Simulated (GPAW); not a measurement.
The Mg K edge of atom 2 in MgSe (F-43m), with 4 Se at 2.57 Å (tetrahedral, site symmetry -43m), was computed in 3 ways: full core hole (charged cell), half core hole and no core hole. Program and functional: GPAW, LDA, Gaussian full width 0.9 eV up to 4 eV, rising linearly to 3.5 eV at 25 eV; cells of 2 and 12 atoms (the run without a hole in the smaller).

Each run is counted from its own lowest empty level or Fermi level and scaled to a mean of 1 over its first 20 eV.

| E (eV) | run 1 | run 2 | run 3 |
| --- | --- | --- | --- |
| -2.0 | 0.00 | 0.00 | 0.00 |
| -1.5 | 0.00 | 0.00 | 0.00 |
| -1.0 | 0.00 | 0.00 | 0.00 |
| -0.5 | 0.00 | 0.00 | 0.00 |
| 0.0 | 0.00 | 0.00 | 0.01 |
| 0.5 | 0.04 | 0.03 | 0.05 |
| 1.0 | 0.27 | 0.22 | 0.13 |
| 1.5 | 0.84 | 0.51 | 0.38 |
| 2.0 | 1.82 | 0.97 | 0.74 |
| 2.5 | 2.26 | 1.16 | 0.53 |
| 3.0 | 1.69 | 0.94 | 0.46 |
| 3.5 | 1.47 | 1.15 | 0.35 |
| 4.0 | 2.28 | 1.77 | 0.65 |
| 4.5 | 2.63 | 2.51 | 1.78 |
| 5.0 | 1.78 | 2.06 | 2.50 |
| 5.5 | 1.01 | 1.35 | 2.06 |
| 6.0 | 0.81 | 1.04 | 1.72 |
| 6.5 | 0.84 | 0.97 | 1.26 |
| 7.0 | 0.95 | 1.12 | 0.68 |
| 7.5 | 1.03 | 1.24 | 0.56 |
| 8.0 | 1.00 | 1.17 | 0.76 |
| 8.5 | 0.85 | 0.92 | 0.95 |
| 9.0 | 0.73 | 0.76 | 0.99 |
| 9.5 | 0.76 | 0.80 | 0.99 |
| 10.0 | 0.88 | 0.92 | 1.13 |
| 10.5 | 0.98 | 1.05 | 1.49 |
| 11.0 | 1.06 | 1.18 | 1.85 |
| 11.5 | 1.08 | 1.25 | 1.91 |
| 12.0 | 1.03 | 1.21 | 1.52 |
| 12.5 | 0.92 | 1.11 | 0.93 |
| 13.0 | 0.78 | 0.97 | 0.46 |
| 13.5 | 0.68 | 0.84 | 0.26 |
| 14.0 | 0.63 | 0.76 | 0.32 |
| 14.5 | 0.63 | 0.73 | 0.57 |
| 15.0 | 0.67 | 0.74 | 0.95 |
| 15.5 | 0.73 | 0.79 | 1.35 |
| 16.0 | 0.80 | 0.86 | 1.62 |
| 16.5 | 0.85 | 0.92 | 1.67 |
| 17.0 | 0.87 | 0.96 | 1.54 |
| 17.5 | 0.85 | 0.96 | 1.32 |
| 18.0 | 0.82 | 0.94 | 1.08 |
| 18.5 | 0.78 | 0.91 | 0.86 |
| 19.0 | 0.74 | 0.87 | 0.68 |
| 19.5 | 0.70 | 0.82 | 0.55 |
| 20.0 | 0.66 | 0.77 | 0.50 |
| 20.5 | 0.63 | 0.73 | 0.53 |
| 21.0 | 0.61 | 0.71 | 0.65 |
| 21.5 | 0.61 | 0.70 | 0.81 |
| 22.0 | 0.62 | 0.70 | 0.97 |
| 22.5 | 0.62 | 0.71 | 1.08 |
| 23.0 | 0.62 | 0.71 | 1.12 |
| 23.5 | 0.61 | 0.70 | 1.09 |
| 24.0 | 0.60 | 0.68 | 1.01 |
| 24.5 | 0.58 | 0.64 | 0.92 |
| 25.0 | 0.56 | 0.62 | 0.83 |
| 25.5 | 0.55 | 0.59 | 0.74 |
| 26.0 | 0.55 | 0.59 | 0.67 |
| 26.5 | 0.56 | 0.59 | 0.61 |
| 27.0 | 0.57 | 0.61 | 0.55 |
| 27.5 | 0.60 | 0.63 | 0.51 |
| 28.0 | 0.62 | 0.66 | 0.49 |
| 28.5 | 0.64 | 0.68 | 0.50 |
| 29.0 | 0.66 | 0.70 | 0.56 |
| 29.5 | 0.67 | 0.72 | 0.64 |
| 30.0 | 0.68 | 0.73 | 0.74 |
| 30.5 | 0.68 | 0.74 | 0.84 |
| 31.0 | 0.67 | 0.73 | 0.92 |
| 31.5 | 0.65 | 0.71 | 0.98 |
| 32.0 | 0.62 | 0.69 | 0.99 |

Q: Which run is which?

Run 1: full core hole (charged cell) (area from −2 to 6 eV 8.2, main maxima 2.4 eV (2.28), 4.4 eV (2.67), 7.7 eV (1.03) and 11.4 eV (1.08)). Run 2: half core hole (area from −2 to 6 eV 6.6, main maxima 2.4 eV (1.18), 4.6 eV (2.54), 7.6 eV (1.24) and 11.6 eV (1.25)). Run 3: no core hole (area from −2 to 6 eV 5.3, main maxima 2.0 eV (0.74), 5.0 eV (2.50), 11.3 eV (1.94), 16.4 eV (1.68) and 23.0 eV (1.12)). With each curve scaled to its own mean, the area from −2 to 6 eV with the hole is 8.2 against 5.3, and the centre of weight from −1 to 20 eV moves by -1.7 eV: the hole pulls the absorber's empty states down.

Measured cost of this study's runs, whether or not they are used above (GPAW, LDA, MgSe, cutoff 430 eV), all on 4 MPI ranks of Arm Neoverse V2, shared host:

| run | atoms | k-mesh | spectrum's k-mesh | empty bands | core hole | wall time |
| --- | --- | --- | --- | --- | --- | --- |
| SCF | 2 | 7×7×7 | – | – | – | 3.5 s |
| core-level spectrum | 2 | 7×7×7 | 4×4×4 | 34 | – | 9.3 s |
| core-level spectrum | 12 | 2×2×2 | 3×2×3 | 189 | FCH | 2.6 min |
| core-level spectrum | 12 | 2×2×2 | 3×2×3 | 189 | HCH | 2.6 min |

[Hosts, paths, dates, database ids (printed as entryN), source tags and the programs' standing remarks are cut or masked in the printed files.]

[Lists of maxima count a maximum above −3 eV only where it reaches 4 % of the highest in the window and stands out from its surroundings by 2 % of it (1.5 % where it reaches 55 %); shoulders and weaker maxima are passed over, and of the rest the first, up to two pre-edge ones and the few strongest are named.]
